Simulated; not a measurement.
# MgO (Fm-3m): Ru_Mg, q = 0

One charge state (0) of a substitutional impurity in MgO (Fm-3m), run in a cell of 54 host atoms with 1 Mg taken out and 1 Ru put in.

Program: an electronic-structure code. Level of theory: plane-wave PAW DFT, r2SCAN; relaxation and single points of a defect supercell. Results are calculated unless marked as measured.

### Step 1. Set-up

The cell holds 54 atoms: 26 Mg, 27 O and 1 Ru. Cell: a = 8.925 Å, b = 8.925 Å, c = 8.925 Å, α = 60.0°, β = 60.0°, γ = 60.0°. It derives from MgO (space group Fm-3m). Nearest the centre at fractional (0.667, 0.667, 0.333): Ru51 at 0.00 Å, O28 at 2.10 Å, O32 at 2.10 Å, O44 at 2.10 Å, O50 at 2.10 Å, O46 at 2.10 Å, O34 at 2.10 Å, Mg35 at 2.98 Å.

The host's dielectric constants go in as inputs: 3.24 for the electrons alone, 10.37 with the ions, from a response run on this crystal (DFPT, PBEsol) at that run's own cell.

The cell's shortest repeat is 8.9 Å.

### Step 2. Geometry, r2SCAN

Each atom starts 0.05 Å or so off its site in a random direction: a symmetric start keeps its symmetry, and would miss off-centre moves and Jahn–Teller distortions. Forces are taken at one point at (¼, ¼, ¼).

File q0.relax/input.yaml:

```yaml
crystal:
  lattice:
    - [0.0, 6.31124291, 6.31124291]
    - [6.31124291, 0.0, 6.31124291]
    - [6.31124291, 6.31124291, 0.0]
  atoms:
    - { symbol: Mg, position: [0.0, 0.0, 0.0] }
    - { symbol: O, position: [0.16666667, 0.16666667, 0.16666667] }
    - { symbol: Mg, position: [0.0, 0.0, 0.33333333] }
    - { symbol: O, position: [0.16666667, 0.16666667, 0.5] }
    - { symbol: Mg, position: [0.0, 0.0, 0.66666667] }
    - { symbol: O, position: [0.16666667, 0.16666667, 0.83333333] }
    - { symbol: Mg, position: [0.0, 0.33333333, 0.0] }
    - { symbol: O, position: [0.16666667, 0.5, 0.16666667] }
    - { symbol: Mg, position: [0.0, 0.33333333, 0.33333333] }
    - { symbol: O, position: [0.16666667, 0.5, 0.5] }
    - { symbol: Mg, position: [0.0, 0.33333333, 0.66666667] }
    - { symbol: O, position: [0.16666667, 0.5, 0.83333333] }
    - { symbol: Mg, position: [0.0, 0.66666667, 0.0] }
    - { symbol: O, position: [0.16666667, 0.83333333, 0.16666667] }
    - { symbol: Mg, position: [0.0, 0.66666667, 0.33333333] }
    - { symbol: O, position: [0.16666667, 0.83333333, 0.5] }
    - { symbol: Mg, position: [0.0, 0.66666667, 0.66666667] }
    - { symbol: O, position: [0.16666667, 0.83333333, 0.83333333] }
    - { symbol: Mg, position: [0.33333333, 0.0, 0.0] }
    - { symbol: O, position: [0.5, 0.16666667, 0.16666667] }
    - { symbol: Mg, position: [0.33333333, 0.0, 0.33333333] }
    - { symbol: O, position: [0.5, 0.16666667, 0.5] }
    - { symbol: Mg, position: [0.33333333, 0.0, 0.66666667] }
    - { symbol: O, position: [0.5, 0.16666667, 0.83333333] }
    - { symbol: Mg, position: [0.33333333, 0.33333333, 0.0] }
    - { symbol: O, position: [0.5, 0.5, 0.16666667] }
    - { symbol: Mg, position: [0.33333333, 0.33333333, 0.33333333] }
    - { symbol: O, position: [0.5, 0.5, 0.5] }
    - { symbol: Mg, position: [0.33333333, 0.33333333, 0.66666667] }
    - { symbol: O, position: [0.5, 0.5, 0.83333333] }
    - { symbol: Mg, position: [0.33333333, 0.66666667, 0.0] }
    - { symbol: O, position: [0.5, 0.83333333, 0.16666667] }
    - { symbol: Mg, position: [0.33333333, 0.66666667, 0.33333333] }
    - { symbol: O, position: [0.5, 0.83333333, 0.5] }
    - { symbol: Mg, position: [0.33333333, 0.66666667, 0.66666667] }
    - { symbol: O, position: [0.5, 0.83333333, 0.83333333] }
    - { symbol: Mg, position: [0.66666667, 0.0, 0.0] }
    - { symbol: O, position: [0.83333333, 0.16666667, 0.16666667] }
    - { symbol: Mg, position: [0.66666667, 0.0, 0.33333333] }
    - { symbol: O, position: [0.83333333, 0.16666667, 0.5] }
    - { symbol: Mg, position: [0.66666667, 0.0, 0.66666667] }
    - { symbol: O, position: [0.83333333, 0.16666667, 0.83333333] }
    - { symbol: Mg, position: [0.66666667, 0.33333333, 0.0] }
    - { symbol: O, position: [0.83333333, 0.5, 0.16666667] }
    - { symbol: Mg, position: [0.66666667, 0.33333333, 0.33333333] }
    - { symbol: O, position: [0.83333333, 0.5, 0.5] }
    - { symbol: Mg, position: [0.66666667, 0.33333333, 0.66666667] }
    - { symbol: O, position: [0.83333333, 0.5, 0.83333333] }
    - { symbol: Mg, position: [0.66666667, 0.66666667, 0.0] }
    - { symbol: O, position: [0.83333333, 0.83333333, 0.16666667] }
    - { symbol: Ru, position: [0.66666667, 0.66666667, 0.33333333] }
    - { symbol: O, position: [0.83333333, 0.83333333, 0.5] }
    - { symbol: Mg, position: [0.66666667, 0.66666667, 0.66666667] }
    - { symbol: O, position: [0.83333333, 0.83333333, 0.83333333] }
  host:
    repeats: [3, 3, 3]
    atoms:
      - { symbol: Mg, position: [0.0, 0.0, 0.0] }
      - { symbol: O, position: [0.5, 0.5, 0.5] }
basis:
  ecutwfc: 500
  xc_grid: 2
hamiltonian:
  xc: r2scan
  pseudopotentials: { kind: paw, paw: { folder: soft_1 } }
kpoints:
  mp_grid: { grid: [1, 1, 1], shift: [0.25, 0.25, 0.25] }
scf:
  occupations: { method: fixed }
  max_iter: 80
output:
  forces: true
  charged_corrections:
    epsilon: 3.24
    static_epsilon: 10.37
    defect_position: [0.666667, 0.666667, 0.333333]
relax:
  f_tol: 0.02
  max_steps: 80
  random_displacement: { amplitude: 0.05, seed: 7936 }
checkpoint:
  write: "../q0.relax.run"
  compress: false
  write_wavefunctions: true
  write_every: 100000
```

Run with:

```
> dft run input.yaml --threads 4 --pin off --max-ram 15073MiB --backend cpu --events-out ev --progress --plain --runs-dir out
```

Numbers of over 12 decimals in the logs are rounded to 6 here.

Log:

```text
[... repeated set-up lines and file paths are left out, and long positions are rounded to six places ...]
Engine: dft, aarch64-unknown-linux-gnu
Pseudopotentials: kind: paw
Pseudopotential: Mg, paw, valence charge 10, recommended cutoff 500 eV (meta_gga), soft_1/Mg.paw
Pseudopotential: O, paw, valence charge 6, recommended cutoff 500 eV (meta_gga), soft_1/O.paw
Pseudopotential: Ru, paw, valence charge 16, recommended cutoff 500 eV (meta_gga), soft_1/Ru.paw
Functional definition: r2SCAN
  parameter k0 = 0.174
  parameter k1 = 0.065
  parameter a1 = 4.9479
  exchange = r2scan_x(k0 = k0, k1 = k1, a1 = a1)
  correlation = r2scan_c
Crystal: 54 atoms, lattice volume = 502.776 Å³
Basis set: ecut = 500 eV, 12675 PW (Γ), exchange–correlation on 144×144×144 points (8 copies of the dense FFT grid, shifted against one another)
Bands: 273, of which v1, the nominal top of the filled ones, is band 219 counted from 1 (218 counted from 0)
Symmetry: 1 space group operations
k-points: 1
Non-local potential: Mg, projectors of the file, l = 0: 3, l = 1: 2, l = 2: 1
Non-local potential: O, projectors of the file, l = 0: 2, l = 1: 2, l = 2: 1
Non-local potential: Ru, projectors of the file, l = 0: 3, l = 1: 2, l = 2: 2, l = 3: 1
PAW form: soft (Blöchl's): semilocal exchange-correlation on the pseudo side does not see the compensation charge
PAW frozen core: Mg, regenerated for the run's functional (the file was generated under x = pbe(κ = 0.804, μ = 0.219515), c = pbe(β = 0.066725))
PAW frozen core: O, regenerated for the run's functional (the file was generated under x = pbe(κ = 0.804, μ = 0.219515), c = pbe(β = 0.066725))
PAW frozen core: Ru, regenerated for the run's functional (the file was generated under x = pbe(κ = 0.804, μ = 0.219515), c = pbe(β = 0.066725))
PAW one-centre angular grid: Mg, 302 points (default); XC on 224 Gauss nodes
PAW one-centre angular grid: O, 302 points (default); XC on 160 Gauss nodes
PAW one-centre angular grid: Ru, 590 points (default); XC on 160 Gauss nodes
Initial density: superposition of atomic densities (chi_scale 0.1, normalization cell, long waves kept (reshape's long-wave potential 0.14 eV rms))
Initial wavefunctions: pseudopotential atomic-orbital guess
Functional: x = r2scan, c = r2scan; τ floored in thin density (d = 2e-4 eV/Å³)
SCF iter   1: F=—  HF=-71400.673086 eV  |F-HF|=—  |Δ(HF+E_count)|=         —  Δρ=8.36e-2  dr2=1.91e1  dr2_τ=2.12e0  ethr=3.10e-3  ⟨swp⟩=5.0  Hψ=773  notcnv=0  defer=51
preconditioner: auto → Resta (q_TF=auto, 2.666 Å⁻¹)  ε∞=3.2  [insulator: Δε(μ)=0.887 eV  Ē_g=16.710 eV  n_scr=168 (ndim 8)  ℏωp=24.7 eV  f_vac=0.000  ε∞_Penn≈3.2]
SCF iter   2: F=—  HF=-71407.856168 eV  |F-HF|=—  |Δ(HF+E_count)|=    7.18e0  Δρ=4.35e-2  dr2=5.22e0  dr2_τ=3.51e-1  ethr=3.10e-3  ⟨swp⟩=2.0  Hψ=487  notcnv=0  defer=51
SCF iter   3: F=—  HF=-71411.455995 eV  |F-HF|=—  |Δ(HF+E_count)|=    3.60e0  Δρ=1.16e-2  dr2=5.47e-1  dr2_τ=9.09e-2  ethr=1.19e-3  ⟨swp⟩=2.0  Hψ=426  notcnv=0  defer=51
SCF iter   4: F=—  HF=-71411.678597 eV  |F-HF|=—  |Δ(HF+E_count)|=   2.23e-1  Δρ=4.10e-3  dr2=8.44e-2  dr2_τ=1.69e-2  ethr=1.25e-4  ⟨swp⟩=3.0  Hψ=422  notcnv=0  defer=52
SCF iter   5: F=—  HF=-71411.682061 eV  |F-HF|=—  |Δ(HF+E_count)|=   3.46e-3  Δρ=1.40e-3  dr2=6.73e-3  dr2_τ=1.07e-3  ethr=1.93e-5  ⟨swp⟩=3.0  Hψ=488  notcnv=0  defer=52
SCF iter   6: F=—  HF=-71411.684048 eV  |F-HF|=—  |Δ(HF+E_count)|=   1.99e-3  Δρ=4.49e-4  dr2=5.28e-4  dr2_τ=4.93e-5  ethr=1.54e-6  ⟨swp⟩=2.0  Hψ=336  notcnv=0  defer=52
SCF iter   7: F=—  HF=-71411.684915 eV  |F-HF|=—  |Δ(HF+E_count)|=   8.67e-4  Δρ=7.21e-5  dr2=1.72e-5  dr2_τ=1.73e-6  ethr=1.20e-7  ⟨swp⟩=2.0  Hψ=336  notcnv=0  defer=52
SCF iter   8: F=-71411.684930 eV  HF=-71411.684930 eV  |F-HF|=3.80e-7  |Δ(HF+E_count)|=   1.52e-5  Δρ=2.86e-5  dr2=2.47e-6  dr2_τ=3.86e-7  ethr=2.28e-9  ⟨swp⟩=4.0  Hψ=823  notcnv=0
SCF 1 converged in 8 iterations: F = -71411.684930 eV  dr2 = 2.47e-6
  greatest PAW one-centre occupation: 1.000 electrons in one spin orbital (limit 2), on the Mg atom at site 8 (counted from 0), in its partial waves of l = 0
relax step   1: F+E_penalty+E_count = -71411.68492966 eV  Δ(F+E_penalty+E_count) = +0.000e0 eV  max|allowed force component| = 2.506e0 eV/Å  Δτ_max = 0.0000 Å  (8 SCF iters, dr2 threshold 1.00e-5 eV, accepted)
[... the SCF cycles and remarks between the steps are left out from here to the last step ...]
relax step   2: F+E_penalty+E_count = -71412.31476844 eV  Δ(F+E_penalty+E_count) = -6.298e-1 eV  max|allowed force component| = 8.171e-1 eV/Å  Δτ_max = 0.0586 Å  (6 SCF iters, dr2 threshold 1.00e-4 eV, accepted)
relax step   3: F+E_penalty+E_count = -71412.60971628 eV  Δ(F+E_penalty+E_count) = -2.949e-1 eV  max|allowed force component| = 2.487e-2 eV/Å  Δτ_max = 0.0503 Å  (6 SCF iters, dr2 threshold 4.17e-5 eV, accepted)
relax step   4: F+E_penalty+E_count = -71412.60972360 eV  Δ(F+E_penalty+E_count) = -7.327e-6 eV  max|allowed force component| = 2.482e-2 eV/Å  Δτ_max = 0.0000 Å  (4 SCF iters, accepted)
relax step   5: F+E_penalty+E_count = -71412.59243172 eV  Δ(F+E_penalty+E_count) = +1.729e-2 eV  max|allowed force component| = 2.173e-1 eV/Å  Δτ_max = 0.0357 Å  (7 SCF iters, rejected (line search))
SCF iter   1: F=—  HF=-71412.612974 eV  |F-HF|=—  |Δ(HF+E_count)|=         —  Δρ=2.01e-3  dr2=8.95e-3  dr2_τ=1.75e-1  ethr=2.06e-5  ⟨swp⟩=5.0  Hψ=489  notcnv=0  defer=52
SCF iter   2: F=—  HF=-71412.608691 eV  |F-HF|=—  |Δ(HF+E_count)|=   4.28e-3  Δρ=1.07e-3  dr2=2.98e-3  dr2_τ=2.91e-4  ethr=2.04e-6  ⟨swp⟩=2.0  Hψ=486  notcnv=0  defer=52
SCF iter   3: F=—  HF=-71412.609418 eV  |F-HF|=—  |Δ(HF+E_count)|=   7.27e-4  Δρ=2.78e-4  dr2=2.27e-4  dr2_τ=5.49e-5  ethr=6.80e-7  ⟨swp⟩=2.0  Hψ=444  notcnv=0  defer=52
SCF iter   4: F=—  HF=-71412.609494 eV  |F-HF|=—  |Δ(HF+E_count)|=   7.59e-5  Δρ=9.99e-5  dr2=2.60e-5  dr2_τ=4.95e-6  ethr=5.19e-8  ⟨swp⟩=2.0  Hψ=334  notcnv=0  defer=50
SCF iter   5: F=—  HF=-71412.610119 eV  |F-HF|=—  |Δ(HF+E_count)|=   6.25e-4  Δρ=4.76e-5  dr2=6.52e-6  dr2_τ=8.34e-7  ethr=5.93e-9  ⟨swp⟩=2.0  Hψ=415  notcnv=0  defer=50
SCF iter   6: F=—  HF=-71412.610123 eV  |F-HF|=—  |Δ(HF+E_count)|=   4.05e-6  Δρ=1.81e-5  dr2=1.94e-6  dr2_τ=2.94e-7  ethr=1.49e-9  ⟨swp⟩=2.0  Hψ=416  notcnv=0  defer=50
SCF iter   7: F=-71412.610123 eV  HF=-71412.610123 eV  |F-HF|=1.65e-8  |Δ(HF+E_count)|=   3.26e-7  Δρ=4.27e-6  dr2=4.54e-8  dr2_τ=5.74e-9  ethr=2.28e-11  ⟨swp⟩=3.0  Hψ=915  notcnv=0
SCF 6 converged in 7 iterations: F = -71412.610123 eV  dr2 = 4.54e-8
relax step   6: F+E_penalty+E_count = -71412.61012315 eV  Δ(F+E_penalty+E_count) = -3.995e-4 eV  max|allowed force component| = 5.948e-3 eV/Å  Δτ_max = 0.0038 Å  (7 SCF iters, accepted)
NSCF: frozen V_eff on 1 k-points
the band table was solved once a step of the walk had ended and its energy, with any forces and stress, was formed, with the checks that follow a solve (1126 applications of the Hamiltonian). They found nothing against the state; [...]
iter 1 solved again at ethr=1.03e-11 eV; its pass at ethr=3.10e-3 eV (dr2=4.52e-8 eV) is discarded
SCF iter   1: F=—  HF=-71412.610123 eV  |F-HF|=—  |Δ(HF+E_count)|=         —  Δρ=4.27e-6  dr2=4.54e-8  dr2_τ=5.74e-9  ethr=1.03e-11  ⟨swp⟩=1.0  Hψ=758  notcnv=0
SCF iter   2: F=-71412.610123 eV  HF=-71412.610123 eV  |F-HF|=7.71e-9  |Δ(HF+E_count)|=   1.77e-8  Δρ=2.22e-6  dr2=1.25e-8  dr2_τ=1.26e-9  ethr=1.03e-11  ⟨swp⟩=3.0  Hψ=712  notcnv=0
SCF 7 converged in 2 iterations: F = -71412.610123 eV  dr2 = 1.25e-8
NSCF: frozen V_eff on 1 k-points
the band table was solved once a step of the walk had ended and its energy, with any forces and stress, was formed, with the checks that follow a solve (795 applications of the Hamiltonian). They found nothing against the state; [...]
SCF converged after 2 iterations
Free energy (F): -71412.610123 eV
Harris-Foulkes:  -71412.610123 eV  (|F-HF|=7.71e-9)
Internal energy: -71412.610123 eV  (E = F + TS)
E sigma→0 (E₀):  -71412.610123 eV
Fermi energy:    10.598713 eV
--- Per-component energies (eV) ---
  E_band       = -8233.843725
  E_kinetic    = 6995.609490
  E_local      = -45795.073848  (includes V_loc(G=0)·N_el)
  E_nonlocal   = 6885.030250
  E_hartree    = 15242.283757
  E_xc         = -2800.879189
  E_vxc        = -4036.268802  (∫ρ·V_xc dr)
  E_paw        = -15888.036853  (= ΣΔE_a)
  E_vpaw       = -3026.269831  (= ΣTr[D̂ρ^β])
  E_aug_tail   = 0.008738  (compensation charges beyond the density's cutoff)
  E_vtau       = 258.552388  (kinetic-family band-sum trace: ∫τ·v_τ [+ j·A + Jᵃ·Aᵃ] dr)
  E_ewald      = -36049.697695
  E_core_change = -1.854772  (= ΣΔE_core)
  E_smearing   = -0.000000  (= −TS)
  E_closure    = -0.000000  (closes the sum)
  Σ components = -71412.610123   (vs F -71412.610123, Δ=0.00e0)
--- Forces (eV/Å), atoms counted from 1 ---
  atom   1  Mg     0.00216991    -0.00284827    -0.00229166
  atom   2  O     -0.00194070     0.00039090     0.00111212
  [... 25 atoms left out ...]
  atom  28  O      0.00358029    -0.00236487    -0.00023912
  [... 3 atoms left out ...]
  atom  32  O      0.00218830    -0.00169537    -0.00038061
  [... 1 atom left out ...]
  atom  34  O      0.00116564     0.00054167    -0.00243199
  atom  35  Mg    -0.00229012    -0.00135597    -0.00056277
  [... 8 atoms left out ...]
  atom  44  O      0.00066698    -0.00010023     0.00190795
  [... 1 atom left out ...]
  atom  46  O     -0.00020132    -0.00039368     0.00132161
  atom  47  Mg    -0.00250052     0.00093723     0.00163707
  [... 2 atoms left out ...]
  atom  50  O      0.00129764     0.00175869    -0.00158982
  atom  51  Ru     0.00063673     0.00070911     0.00183776
  [... 1 atom left out ...]
  atom  53  Mg    -0.00098258     0.00151547     0.00357743
  [... 1 atom left out ...]
  max |Σ_I F_I| component: 2.07e-2 eV/Å
--- Band table (eV) ---
  k-point 0: bands = ["-66.8888", "-66.8873", "-66.8865", "-66.8853", [... 265 left out ...] "21.5113", "21.7795", "21.7799", "21.7945"]
--- Relaxed structure (6 steps of the walk, 5 accepted, 0 SCFs on fresh bases) ---
  F+E_penalty+E_count = -71412.61012315 eV   max|allowed force component| = 5.948e-3 eV/Å
  atoms:
    - { symbol: Mg, position: [0.000472, 0.000869, -0.000622] }
    - { symbol: O, position: [0.166235, 0.166648, 0.166764] }
    [... 25 atoms left out ...]
    - { symbol: O, position: [0.495275, 0.495638, 0.505017] }
    [... 3 atoms left out ...]
    - { symbol: O, position: [0.495258, 0.838065, 0.162578] }
    [... 1 atom left out ...]
    - { symbol: O, position: [0.494832, 0.837684, 0.504584] }
    - { symbol: Mg, position: [0.333210, 0.666672, 0.666655] }
    [... 8 atoms left out ...]
    - { symbol: O, position: [0.837678, 0.495637, 0.162596] }
    [... 1 atom left out ...]
    - { symbol: O, position: [0.837254, 0.495232, 0.504615] }
    - { symbol: Mg, position: [0.666243, 0.333599, 0.666655] }
    [... 2 atoms left out ...]
    - { symbol: O, position: [0.837277, 0.837675, 0.162135] }
    - { symbol: Ru, position: [0.666263, 0.666650, 0.333587] }
    [... 1 atom left out ...]
    - { symbol: Mg, position: [0.666153, 0.666562, 0.666511] }
    [... 1 atom left out ...]
```

Elapsed: 62 s, on 4 threads of Arm Neoverse V2, shared host; peak memory 1.5 GiB.

Step by step:

| step | energy less that of the first step (eV) | largest force component (eV/Å) |
| --- | --- | --- |
| 1 | 0.0000 | 2.5058 |
| 2 | -0.6298 | 0.8171 |
| 3 | -0.9248 | 0.0249 |
| 4 | -0.9248 | 0.0248 |
| 5 | -0.9075 | 0.2173 |
| 6 | -0.9252 | 0.0059 |

Relaxation step 5 was tried and not accepted.

The atoms that moved most (Å, from the sites as typed, ahead of the random displacement, the mean shift of all atoms taken out):

| atom | dx | dy | dz | length |
| --- | --- | --- | --- | --- |
| O50 | -0.003 | -0.003 | 0.055 | 0.055 |
| O44 | -0.055 | 0.003 | 0.003 | 0.055 |
| O46 | -0.003 | 0.055 | -0.003 | 0.055 |
| O32 | 0.002 | -0.055 | 0.003 | 0.055 |
| O34 | 0.055 | -0.003 | -0.003 | 0.055 |
| O28 | 0.003 | 0.003 | -0.055 | 0.055 |
| Mg11 | 0.000 | 0.011 | 0.000 | 0.011 |
| Mg1 | 0.000 | 0.000 | 0.011 | 0.011 |

The largest force component ends at 0.0059 eV/Å, within the tolerance of 0.02 eV/Å. The energy fell by 0.93 eV, counted from the randomly displaced start.

Neighbours of Ru51 at the end:

| atom | distance (Å) |
| --- | --- |
| O28 | 2.158 |
| O44 | 2.158 |
| O32 | 2.159 |
| O46 | 2.159 |
| O34 | 2.159 |
| O50 | 2.159 |
| Mg33 | 2.971 |
| Mg45 | 2.971 |
| Mg53 | 2.971 |
| Mg49 | 2.971 |
| Mg39 | 2.971 |
| Mg15 | 2.971 |
| Mg37 | 2.973 |
| Mg9 | 2.973 |
| Mg47 | 2.973 |
| Mg21 | 2.973 |

[end of part 1 of 2]

[Logs are printed without paths, hosts, clocks, repeated set-up lines and the standing remarks that a program may print on its own settings, such as how far it seeks lower states.]

[Hosts, paths, dates, database ids (printed as entryN), source tags and the programs' standing remarks are cut or masked in the printed files.]

[A defect's name tells the site on which it was built; relaxed atoms can leave that site.]

[For some hosts the program warned that the k-mesh of the response run may be too coarse for force constants and the static dielectric constant; such warnings are not shown here.]
